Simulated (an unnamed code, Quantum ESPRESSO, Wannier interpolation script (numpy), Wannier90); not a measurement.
# VAu4: Hall conductivities by two programs, part 2 of 2

Aim: run one cell of VAu4 through two programs and see how far the Hall conductivities agree.

unnamed code, and Quantum ESPRESSO with Wannier90; PBE, plane waves, spinors with spin–orbit coupling; Wannier interpolation.

So far. Step 4 (Berry-phase sums): On the meshes from coarse to fine the spin Hall component x:yz at 300 K reads 649, 629 and 650 (hbar/e) S/cm. The last step changes it by about 3 %. Step 5 (Self-consistent run, Quantum ESPRESSO): The run ends ferromagnetic, in the typed pattern.

### Step 9. Interpolation on dense meshes

The same sums are made on Wannier90's model.

A script takes Wannier90's subspace and gauge as they are, with no iterations of its own, and reads the exact spin matrices. Pairs of states closer than 0.02 eV are damped in the spin and orbital sums (the key broadening serves the optics alone). Meshes are rounded to multiples of the Wannier mesh, and the results are averaged over the point group, which imposes its zeros and equalities. Vectors are given as (σ_yz, σ_zx, σ_xy). The axis is that of the majority spin, which the programs print as a positive magnetization (up less down electrons); the magnetic moment of electrons points against their spin, so papers that count along it give the other sign.

File berry.in:

```
seed = w
model = wannier90
reduce_mesh = true
fermi_energy = 19.49440
temperature = 300
threads = 8
electrons = 49
moments = 1.896 0.000 -0.000  -0.008 -0.001 0.000  -0.008 -0.001 0.000  -0.008 0.000 0.000  -0.008 0.000 0.000
meshes = 12 12 12  24 24 24  32 32 32
outer_window = 9.69 58.73
frozen_window = 9.69 22.49
broadening = 0.2
plane = -0.5 -0.0 -0.5  1 0 0  0 0 1
plane_points = 61
node_window = 0.2
node_mesh = 10
```

Launch:

```
$ python berry.py berry.in
```

The job ended after 3.9 min (8 threads of Intel Xeon at 2.70GHz, shared host; peak memory 1.9 GiB).

The model follows the run's bands within 1.5 eV of the Fermi energy to 5.9 meV r.m.s. and 43 meV at worst, inside the 50 and 400 meV that were set as limits.

On the meshes from coarse to fine the Hall conductivity along the spin axis at 300 K reads -733, -702 and -727 S/cm. The last step changes it by about 3 %.

On the meshes from coarse to fine the spin Hall component x:yz at 300 K reads 641, 620 and 643 (hbar/e) S/cm. The last step changes it by about 4 %.

### Step 10. Side by side

Potentials: norm-conserving in the unnamed code, norm-conserving in Quantum ESPRESSO (the same PseudoDojo files). Cutoffs 910 and 966 eV, self-consistent meshes 6×6×6 and 6×6×6, smearing 0.05 and 0.05 eV.

```
                                              quantity   unnamed  Quantum ESPRESSO
          Hall conductivity along the spin axis (S/cm)      -767              -727
                spin Hall conductivity ((hbar/e) S/cm)       650               643
miss along the path near the Fermi energy, r.m.s. (eV)  0.005822            0.0059
```

The runs together, line yz. Table of anomalous Hall conductivity, yz by shift of the Fermi energy, zero at the neutral filling:

```
shift of the Fermi energy (eV)  unnamed (S/cm)  Quantum ESPRESSO (S/cm)
                         -1.50            445                      430
                         -1.40            427                      414
                         -1.30            310                      308
                         -1.20            243                      245
                         -1.10            164                      168
                         -1.00             99                      106
                         -0.90            253                      250
                         -0.80            273                      261
                         -0.65            156                     31.3
                         -0.55          -90.6                     -110
                         -0.45           -453                     -477
                         -0.35           -455                     -485
                         -0.25           -402                     -446
                         -0.15           -341                     -224
                         -0.05           -700                     -515
                          0.00           -767                     -727
                          0.05          -1095                    -1075
                          0.15          -1153                    -1115
                          0.25           -435                     -440
                          0.35           -397                     -450
                          0.45           -303                     -327
                          0.55           -183                     -185
                          0.65           39.9                    -22.7
                          0.80            152                      161
                          0.90            354                      313
                          1.00            429                      424
                          1.10            228                      298
                          1.20            322                      376
                          1.30            693                      701
                          1.40            550                      622
                          1.50            146                      213
```

### Step 11. A check by hand

The volume an atom is 16.98 Å³, and its cube root, d = 2.57 Å, serves as a length scale. One conductance quantum over that length gives (e²/h)/d = 3.874×10⁻⁵ S / 2.57×10⁻⁸ cm = 1507 S/cm. The computed -727 S/cm is -0.48 of that. For a sample with a resistivity of 50 μΩ cm (σ = 2×10⁴ S/cm, a value assumed for the example) the Hall angle would be -727/20000 = -3.6 %.

### Step 12. Outcome

- Hall conductivity along the spin axis, the unnamed code: -767 S/cm
- Hall conductivity along the spin axis, Quantum ESPRESSO: -727 S/cm
- spin Hall conductivity, the unnamed code: 650 (hbar/e) S/cm
- spin Hall conductivity, Quantum ESPRESSO: 643 (hbar/e) S/cm

What this shows: The Hall conductivities, -767 and -727, differ by 5.2 % of the larger, which lies inside the last mesh step of the sums (102), so no difference between the programs is shown. The spin Hall conductivities, 650 and 643, differ by 1.1 % of the larger, which lies inside the last mesh step of the sums (23), so no difference between the programs is shown. A shift of the Fermi energy by ±0.1 eV moves the largest component of the unnamed-code model between -1389 and -608 S/cm, so doping, disorder or another functional can change it much. Leaving out the off-diagonal position elements (the tight-binding limit) moves the Hall vector by 0.61 %. Over the scan the two curves (yz) lie furthest apart at a shift of -0.10 eV (-608 against -263), which is 25 % of the larger curve's peak. Both models are summed by one script on like meshes, so this tests the states and the Wannier functions, not the sum. The spin operators differ too: projected for the unnamed code, exact for Quantum ESPRESSO. postw90, at 0 K, on coarse meshes and at the typed Fermi energy, gives a Hall vector of (-615, -91, 2) S/cm on 12×12×12; sums at 0 K on such meshes scatter, so these are rough checks. The self-consistent runs give net moments of 1.96 and 1.97 μB a cell. In the results only the spin Hall component with the spin along the moments is given; where spin–orbit splittings are small, it also hangs on the damping of close pairs (0.02 eV here). Only the intrinsic part is computed; wherever there are carriers, scattering adds side-jump and skew parts of either sign. The typed magnetic state was kept; it was not shown to be the lowest, and a real sample may order otherwise. The cell comes from a database of computed structures and need not be a phase that has been made.

[Logs and program files are shortened in this print: banners, set-up blocks, solver, clock and traceback lines can be left out without a mark of their own.]

[Logs are printed without paths, hosts, clocks, repeated set-up lines and the standing remarks that a program may print on its own settings, such as how far it seeks lower states.]

[Hosts, paths, dates, database ids (printed as entryN), source tags and the programs' standing remarks are cut or masked in the printed files.]

[Where a cell is said to come from a database of computed structures, the database is the Materials Project.]

[Lattice constants of own cells that a recipe calls measured were typed without a cited source.]

[This study's Quantum ESPRESSO runs used version 7.5.]
